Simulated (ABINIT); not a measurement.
# GaN (F-43m): G0W0 in ABINIT against the plane-wave cutoff

How does the gap of GaN (F-43m) converge in the plane-wave cutoff?

Program: ABINIT 10.8.3. Level of theory: PBE and many-body steps on it, plane waves. Results are calculated unless marked as measured.

## (1) The starting structure

The structure is cubic, space group F-43m (No. 216). Conventional cell: a = 4.507 Å, b = 4.507 Å, c = 4.507 Å, α = 90.00°, β = 90.00°, γ = 90.00°. Nearest to Ga lie 4 N at 1.95 Å. N has 4 Ga at 1.95 Å nearest. Farther neighbours and most contacts between anions are not listed.

The cell and positions are those that the Materials Project relaxed with its own functionals (PBE, PBE+U or r2SCAN), kept fixed. This is not the form that GaN usually takes at ambient conditions.

## (2) Empty states on the mesh, 6×6×6 mesh, 432 bands

This step: ABINIT 10.8.3; DFT, PBE, plane waves, norm-conserving pseudopotentials.

The sums over transitions need many empty states on a uniform mesh; this step solves for them.

run.abi reads:

```
acell 3*1.0 Angstrom
rprim 
  0.000000000000 2.253500607500 2.253500607500
  2.253500607500 0.000000000000 2.253500607500
  2.253500607500 2.253500607500 0.000000000000
ntypat 2
znucl 31 7
natom 2
typat 1 2
xred 
  0.000000000000 0.000000000000 0.000000000000
  0.750000000000 0.750000000000 0.750000000000
pp_dirpath "pseudos"
pseudos "Ga.upf, N.upf"
ecut 36
ngkpt 6 6 6
nshiftk 1
shiftk 0 0 0
kptopt 1
chksymbreak 0
irdden 1
istwfk *1
nband 432
prtvol 0
optdriver 6
gwr_task "HDIAGO"
paral_kgb 0
occopt 1
indata_prefix "in"
outdata_prefix "out"
tmpdata_prefix "tmp"
```

Started as:

```sh
$ OMP_NUM_THREADS=1 mpirun -n 8 abinit run.abi > log
```

What it wrote:

```text
.Version 10.8.3 of ABINIT. v10.8.2 released Aug 2026.

 Symmetries : space group F-4 3 m (#216); Bravais cF (face-center cubic)
[... echo of the input left out ...]
== DATASET  1 ==================================================================
-   mpi_nproc: 8, omp_nthreads: 1 (-1 if OMP is not activated)

--- !DatasetInfo
iteration_state: {dtset: 1, }
dimensions: {natom: 2, nkpt: 16, mband: 432, nsppol: 1, nspinor: 1, nspden: 1, mpw: 1639, }
cutoff_energies: {ecut:  36.0, pawecutdg:  -1.0, }
[...]
Direct band gap semiconductor
 Fundamental gap:     1.759 (eV)
   VBM:     5.322 (eV) at k: [ 0.0000E+00,  0.0000E+00,  0.0000E+00]
   CBM:     7.081 (eV) at k: [ 0.0000E+00,  0.0000E+00,  0.0000E+00]
 Direct gap:         1.759 (eV) at k: [ 0.0000E+00,  0.0000E+00,  0.0000E+00]

== END DATASET(S) ==============================================================
================================================================================

 -outvars: echo values of variables after computation  --------
           etotal      0.0000000000E+00
            nband         432
             nkpt          16
          spgroup         216
 [... the other variables as echoed above ...]

 Calculation completed.
```

The job ended after 10 s (8 MPI ranks of Arm Neoverse V2, shared host; peak memory 1.6 GiB; 81 s of CPU time).

This step gave:

```
gap                                                           : 1.759 eV
k of the valence top                                          : 0, 0, 0
k of the conduction bottom                                    : 0, 0, 0
least direct gap                                              : 1.759 eV
k points computed                                             : 16
lowest point of the top converged band, above the valence top : 381.1904 eV
```

On this mesh the gap is 1.759 eV.

The density comes from a self-consistent run that is not shown.

## (3) Empty states on the mesh, 6×6×6 mesh, 122 bands

run.abi: that of step 2 with these lines changed.

```diff
@@ -14,3 +14,3 @@
 pseudos "Ga.upf, N.upf"
-ecut 36
+ecut 22
 ngkpt 6 6 6
@@ -22,3 +22,3 @@
 istwfk *1
-nband 432
+nband 122
 prtvol 0
```

What it wrote:

```text
[banner, memory and clock lines left out]
.Version 10.8.3 of ABINIT. v10.8.2 released Aug 2026.

 Symmetries : space group F-4 3 m (#216); Bravais cF (face-center cubic)
[... echo of the input left out ...]
== DATASET  1 ==================================================================
-   mpi_nproc: 8, omp_nthreads: 1 (-1 if OMP is not activated)

--- !DatasetInfo
iteration_state: {dtset: 1, }
dimensions: {natom: 2, nkpt: 16, mband: 122, nsppol: 1, nspinor: 1, nspden: 1, mpw: 778, }
cutoff_energies: {ecut:  22.0, pawecutdg:  -1.0, }
[...]
Integrated=    1.8000E+01

 === KS gaps after direct diagonalization ===
 Direct band gap semiconductor
 Fundamental gap:     1.627 (eV)
   VBM:     5.450 (eV) at k: [ 0.0000E+00,  0.0000E+00,  0.0000E+00]
   CBM:     7.077 (eV) at k: [ 0.0000E+00,  0.0000E+00,  0.0000E+00]
 Direct gap:         1.627 (eV) at k: [ 0.0000E+00,  0.0000E+00,  0.0000E+00]

== END DATASET(S) ==============================================================

 -outvars: echo values of variables after computation  --------
           etotal      0.0000000000E+00
            nband         122
             nkpt          16
          spgroup         216
 [... the other variables as echoed above ...]

 Calculation completed.
```

It took 2.9 s on 8 MPI ranks; peak memory 0.1 GiB.

Numbers from this step:

```
gap                                                           : 1.627 eV
k of the valence top                                          : 0, 0, 0
k of the conduction bottom                                    : 0, 0, 0
least direct gap                                              : 1.627 eV
k points computed                                             : 16
lowest point of the top converged band, above the valence top : 139.1109 eV
```

On this mesh the gap is 1.627 eV.

## (4) Empty states on the mesh, 6×6×6 mesh, 122 bands

run.abi: that of step 3 with these lines changed.

```diff
@@ -14,3 +14,3 @@
 pseudos "Ga.upf, N.upf"
-ecut 22
+ecut 29
 ngkpt 6 6 6
```

What it wrote:

```text
[banner, memory and clock lines left out]
.Version 10.8.3 of ABINIT. v10.8.2 released Aug 2026.

 Symmetries : space group F-4 3 m (#216); Bravais cF (face-center cubic)
[... echo of the input left out ...]
== DATASET  1 ==================================================================
-   mpi_nproc: 8, omp_nthreads: 1 (-1 if OMP is not activated)

--- !DatasetInfo
iteration_state: {dtset: 1, }
dimensions: {natom: 2, nkpt: 16, mband: 122, nsppol: 1, nspinor: 1, nspden: 1, mpw: 1167, }
cutoff_energies: {ecut:  29.0, pawecutdg:  -1.0, }
[...]
Integrated=    1.8000E+01

 === KS gaps after direct diagonalization ===
 Direct band gap semiconductor
 Fundamental gap:     1.737 (eV)
   VBM:     5.344 (eV) at k: [ 0.0000E+00,  0.0000E+00,  0.0000E+00]
   CBM:     7.081 (eV) at k: [ 0.0000E+00,  0.0000E+00,  0.0000E+00]
 Direct gap:         1.737 (eV) at k: [ 0.0000E+00,  0.0000E+00,  0.0000E+00]

== END DATASET(S) ==============================================================

 -outvars: echo values of variables after computation  --------
           etotal      0.0000000000E+00
            nband         122
             nkpt          16
          spgroup         216
 [... the other variables as echoed above ...]

 Calculation completed.
```

Elapsed: 4.8 s, on 8 MPI ranks; peak memory 1 GiB; 38 s of CPU time.

Numbers from this step:

```
gap                                                           : 1.737 eV
k of the valence top                                          : 0, 0, 0
k of the conduction bottom                                    : 0, 0, 0
least direct gap                                              : 1.737 eV
k points computed                                             : 16
lowest point of the top converged band, above the valence top : 138.4930 eV
```

On this mesh the gap is 1.737 eV.

## (5) Empty states on the mesh, 6×6×6 mesh, 122 bands

run.abi: that of step 4 with these lines changed.

```diff
@@ -14,3 +14,3 @@
 pseudos "Ga.upf, N.upf"
-ecut 29
+ecut 45
 ngkpt 6 6 6
```

What it wrote:

```text
[banner, memory and clock lines left out]
.Version 10.8.3 of ABINIT. v10.8.2 released Aug 2026.

 Symmetries : space group F-4 3 m (#216); Bravais cF (face-center cubic)
[... echo of the input left out ...]
== DATASET  1 ==================================================================
-   mpi_nproc: 8, omp_nthreads: 1 (-1 if OMP is not activated)

--- !DatasetInfo
iteration_state: {dtset: 1, }
dimensions: {natom: 2, nkpt: 16, mband: 122, nsppol: 1, nspinor: 1, nspden: 1, mpw: 2252, }
cutoff_energies: {ecut:  45.0, pawecutdg:  -1.0, }
[...]
Integrated=    1.8000E+01

 === KS gaps after direct diagonalization ===
 Direct band gap semiconductor
 Fundamental gap:     1.758 (eV)
   VBM:     5.322 (eV) at k: [ 0.0000E+00,  0.0000E+00,  0.0000E+00]
   CBM:     7.081 (eV) at k: [ 0.0000E+00,  0.0000E+00,  0.0000E+00]
 Direct gap:         1.758 (eV) at k: [ 0.0000E+00,  0.0000E+00,  0.0000E+00]

== END DATASET(S) ==============================================================

 -outvars: echo values of variables after computation  --------
           etotal      0.0000000000E+00
            nband         122
             nkpt          16
          spgroup         216
 [... the other variables as echoed above ...]

 Calculation completed.
```

Wall time 19 s (8 MPI ranks); peak memory 2.6 GiB; 2.6 min of CPU time.

Numbers from this step:

```yaml
gap: 1.758 eV
k_of_the_valence_top: 0, 0, 0
k_of_the_conduction_bottom: 0, 0, 0
least_direct_gap: 1.758 eV
k_points_computed: 16
lowest_point_of_the_top_converged_band_above_the_valence_top: 138.3365 eV
```

On this mesh the gap is 1.758 eV.

## (6) Screening, 6×6×6 mesh, 114 bands, screening to 261.2 eV

The RPA dielectric matrix is built and inverted for each q.

This step: RPA screening on PBE, plane waves, norm-conserving pseudopotentials.

run.abi: that of step 5 with these lines changed.

```diff
@@ -14,3 +14,3 @@
 pseudos "Ga.upf, N.upf"
-ecut 45
+ecut 22
 ngkpt 6 6 6
@@ -20,10 +20,11 @@
 chksymbreak 0
-irdden 1
 istwfk *1
-nband 122
-prtvol 0
-optdriver 6
-gwr_task "HDIAGO"
-paral_kgb 0
 occopt 1
+irdwfk 1
+optdriver 3
+nband 114
+ecuteps 9.6
+inclvkb 2
+awtr 1
+symchi 1
 indata_prefix "in"
```

What it wrote:

```text
.Version 10.8.3 of ABINIT. v10.8.2 released Aug 2026.

 Symmetries : space group F-4 3 m (#216); Bravais cF (face-center cubic)
[... echo of the input left out ...]
== DATASET  1 ==================================================================
-   mpi_nproc: 8, omp_nthreads: 1 (-1 if OMP is not activated)

--- !DatasetInfo
iteration_state: {dtset: 1, }
dimensions: {natom: 2, nkpt: 16, mband: 114, nsppol: 1, nspinor: 1, nspden: 1, mpw: 778, }
cutoff_energies: {ecut:  22.0, pawecutdg:  -1.0, }
electrons: {nelect:   1.80000000E+01, charge:   0.00000000E+00, occopt:   1.00000000E+00, tsmear:   1.00000000E-02, }

 SCREENING: Calculation of the susceptibility and dielectric matrices

 Based on a program developped by R.W. Godby, V. Olevano, G. Onida, and L. Reining.
 Incorporated in ABINIT by V. Olevano, G.-M. Rignanese, and M. Torrent.
.Using double precision arithmetic ; gwpc =  8

[... cell and pseudopotentials left out ...]
--------------------------------------------------------------------------------

 ==== K-mesh for the wavefunctions ====
 Number of points in the irreducible wedge :    16
[... list of points left out ...]
 Together with 24 symmetry operations and time-reversal symmetry
 yields   216 points in the full Brillouin Zone.

 ==== Q-mesh for the screening function ====
 Number of points in the irreducible wedge :    16
[... list of points left out ...]
 Together with 24 symmetry operations and time-reversal symmetry
 yields   216 points in the full Brillouin Zone.

 setmesh: FFT mesh size selected  =    24x   24x   24
          total number of points  =        13824

 vcoul_init : cutoff-mode = AUXILIARY_FUNCTION
 q-points for optical limit:   1
     1)      0.000010    0.000020    0.000030

- screening: taking advantage of time-reversal symmetry
- Maximum band index for partially occupied states nbvw = 9
- Remaining bands to be divided among processors   nbcw = 105
- Number of bands treated by each node ~13

 Number of electrons calculated from density =   18.0000; Expected =   18.0000
 average of density, n =  0.116539
 r_s =    1.2700
 omega_plasma =   32.9300 [eV]

 calculating chi0 at frequencies [eV] :
  1    0.000000E+00    0.000000E+00
  2    0.000000E+00    3.293002E+01

--------------------------------------------------------------------------------
  q-point number  1        q = ( 0.000000, 0.000000, 0.000000) [r.l.u.]
--------------------------------------------------------------------------------
[... chi0 elements left out ...]
 For q-point:  0.000010 0.000020 0.000030
  dielectric constant =   6.8068
  dielectric constant without local fields =   7.3238

  Average fulfillment of the sum rule on Im[epsilon] for q-point    1 :     87.41  [%]
[... wings left out ...]
  q-point number  2        q = ( 0.166667, 0.000000, 0.000000) [r.l.u.]
--------------------------------------------------------------------------------
[... chi0 elements left out ...]
  Average fulfillment of the sum rule on Im[epsilon] for q-point    2 :    118.99  [%]

 [... 14 further q-points ...]
```

Run time: 54 s. Hardware: 8 MPI ranks; peak memory 1.3 GiB.

Numbers from this step:

```yaml
eps_infinity_with_local_fields_on_this_mesh_along_the_program_s_q_direction: 6.807
the_same_without_local_fields: 7.324
plasma_frequency: 32.93 eV
plane_waves_in_the_screening_matrix: 229
```

Local fields lower ε∞ by 7 %.

## (7) 22 Ha

This step: G0W0 on PBE, plane waves, norm-conserving pseudopotentials.

run.abi: that of step 6 with these lines changed.

```diff
@@ -23,8 +23,15 @@
 irdwfk 1
-optdriver 3
+optdriver 4
 nband 114
+gwcalctyp 0
+ecutsigx 22
+symsigma 1
+nkptgw 1
+kptgw 
+  0.0000000000 0.0000000000 0.0000000000
+bdgw 
+  7 13
 ecuteps 9.6
-inclvkb 2
-awtr 1
-symchi 1
+irdscr 1
+ppmodel 1
 indata_prefix "in"
```

What it wrote:

```text
.Version 10.8.3 of ABINIT. v10.8.2 released Aug 2026.

 Symmetries : space group F-4 3 m (#216); Bravais cF (face-center cubic)
[... echo of the input left out ...]
== DATASET  1 ==================================================================
-   mpi_nproc: 8, omp_nthreads: 1 (-1 if OMP is not activated)

--- !DatasetInfo
iteration_state: {dtset: 1, }
dimensions: {natom: 2, nkpt: 16, mband: 114, nsppol: 1, nspinor: 1, nspden: 1, mpw: 778, }
cutoff_energies: {ecut:  22.0, pawecutdg:  -1.0, }
electrons: {nelect:   1.80000000E+01, charge:   0.00000000E+00, occopt:   1.00000000E+00, tsmear:   1.00000000E-02, }

 SIGMA: Calculation of the GW corrections

 Based on a program developped by R.W. Godby, V. Olevano, G. Onida, and L. Reining.
 Incorporated in ABINIT by V. Olevano, G.-M. Rignanese, and M. Torrent.
.Using double precision arithmetic ; gwpc =  8

[... cell and pseudopotentials left out ...]
--------------------------------------------------------------------------------

 ==== K-mesh for the wavefunctions ====
 Number of points in the irreducible wedge :    16
[... list of points left out ...]
 Together with 24 symmetry operations and time-reversal symmetry
 yields   216 points in the full Brillouin Zone.

 ==== Q-mesh for screening function ====
 Number of points in the irreducible wedge :    16
[... list of points left out ...]
 Together with 24 symmetry operations and time-reversal symmetry
 yields   216 points in the full Brillouin Zone.

 vcoul_init : cutoff-mode = AUXILIARY_FUNCTION
 q-points for optical limit:   1
     1)      0.000010    0.000020    0.000030
 setmesh: FFT mesh size selected  =    25x   25x   25
          total number of points  =        15625

 Number of electrons calculated from density =   18.0000; Expected =   18.0000
 average of density, n =  0.116539
 r_s =    1.2700
 omega_plasma =   32.9300 [eV]

 === KS Band Gaps ===
  >>>> For spin  1
   Minimum direct gap =   1.6268 [eV], located at k-point      :   0.0000  0.0000  0.0000
   Fundamental gap    =   1.6268 [eV], Top of valence bands at :   0.0000  0.0000  0.0000
                                       Bottom of conduction at :   0.0000  0.0000  0.0000
 SIGMA fundamental parameters:
 PLASMON POLE MODEL  1
 number of plane-waves for SigmaX                  749
 number of plane-waves for SigmaC and W            229
 number of plane-waves for wavefunctions           749
 number of bands                                   114
 number of independent spin polarizations            1
 number of spinorial components                      1
 number of k-points in IBZ                          16
 number of q-points in IBZ                          16
 number of symmetry operations                      24
 number of k-points in BZ                          216
 number of q-points in BZ                          216
 number of frequencies for dSigma/dE                 9
 frequency step for dSigma/dE [eV]                0.25
 number of omega for Sigma on real axis              0
 max omega for Sigma on real axis  [eV]           0.00
 zcut for avoiding poles [eV]                     0.10

 EPSILON^-1 parameters (SCR file):
 dimension of the eps^-1 matrix on file            229
 dimension of the eps^-1 matrix used               229
 number of plane-waves for wavefunctions           749
 number of bands                                   114
 number of q-points in IBZ                          16
 number of frequencies                               2
 number of real frequencies                          1
 number of imag frequencies                          1

 matrix elements of self-energy operator (all in [eV])

 Perturbative Calculation

--- !SelfEnergy_ee
iteration_state: {dtset: 1, }
kpoint     : [   0.000,    0.000,    0.000, ]
spin       : 1
KS_gap     :    1.627
QP_gap     :    1.908
Delta_QP_KS:    0.282
data: !SigmaeeData |
     Band     E0 <VxcDFT>   SigX SigC(E0)      Z dSigC/dE  Sig(E)    E-E0       E
        7   5.450 -18.214 -21.034   2.614   0.796  -0.256 -18.378  -0.164   5.287
        8   5.450 -18.214 -21.034   2.614   0.796  -0.256 -18.378  -0.164   5.287
        9   5.450 -18.214 -21.034   2.614   0.796  -0.256 -18.378  -0.164   5.287
       10   7.077 -14.014 -10.156  -3.714   0.819  -0.220 -13.896   0.118   7.195
       11  15.621 -12.327  -7.438  -4.825   0.839  -0.192 -12.274   0.053  15.674
       12  15.621 -12.327  -7.438  -4.825   0.839  -0.192 -12.274   0.053  15.674
       13  15.621 -12.327  -7.438  -4.825   0.839  -0.192 -12.274   0.053  15.674

== END DATASET(S) ==============================================================
================================================================================

 -outvars: echo values of variables after computation  --------
           etotal      0.0000000000E+00
            nband         114
             nkpt          16
          spgroup         216
 [... the other variables as echoed above ...]

 Calculation completed.
```

It took 5.4 s on 8 MPI ranks; peak memory 1.1 GiB; 42 s of CPU time.

This step gave:

| Property | Result |
| --- | --- |
| G0W0 gap on the points computed | 1.908 eV |
| starting gap on the mesh | 1.627 eV |
| k of the valence top | 0, 0, 0 |
| k of the conduction bottom | 0, 0, 0 |
| Z at the valence top | 0.796 |
| Z at the conduction bottom | 0.819 |
| least direct G0W0 gap on the computed points | 1.908 eV |

(Part 1 of 2 ends here.)

[Paths, hosts, dates, memory and timing lines, banners, echoed tables and standing remarks are left out of the program output.]

[Logs are printed without paths, hosts, clocks, repeated set-up lines and the standing remarks that a program may print on its own settings, such as how far it seeks lower states.]

[Runs of the session that timed out or met a known fault of the program may be left out.]

[Hosts, paths, dates, database ids (printed as entryN), source tags and the programs' standing remarks are cut or masked in the printed files.]

[G0W0 gaps are taken among the corrected bands and points alone; a level outside them can change the order at an edge.]

[Where the unnamed code stands beside ABINIT at settings called matched, ABINIT's density can come from a denser mesh and the files from another edition; pairs whose starting gaps differed by over 0.03 eV were left out, so agreement reads better than it is.]
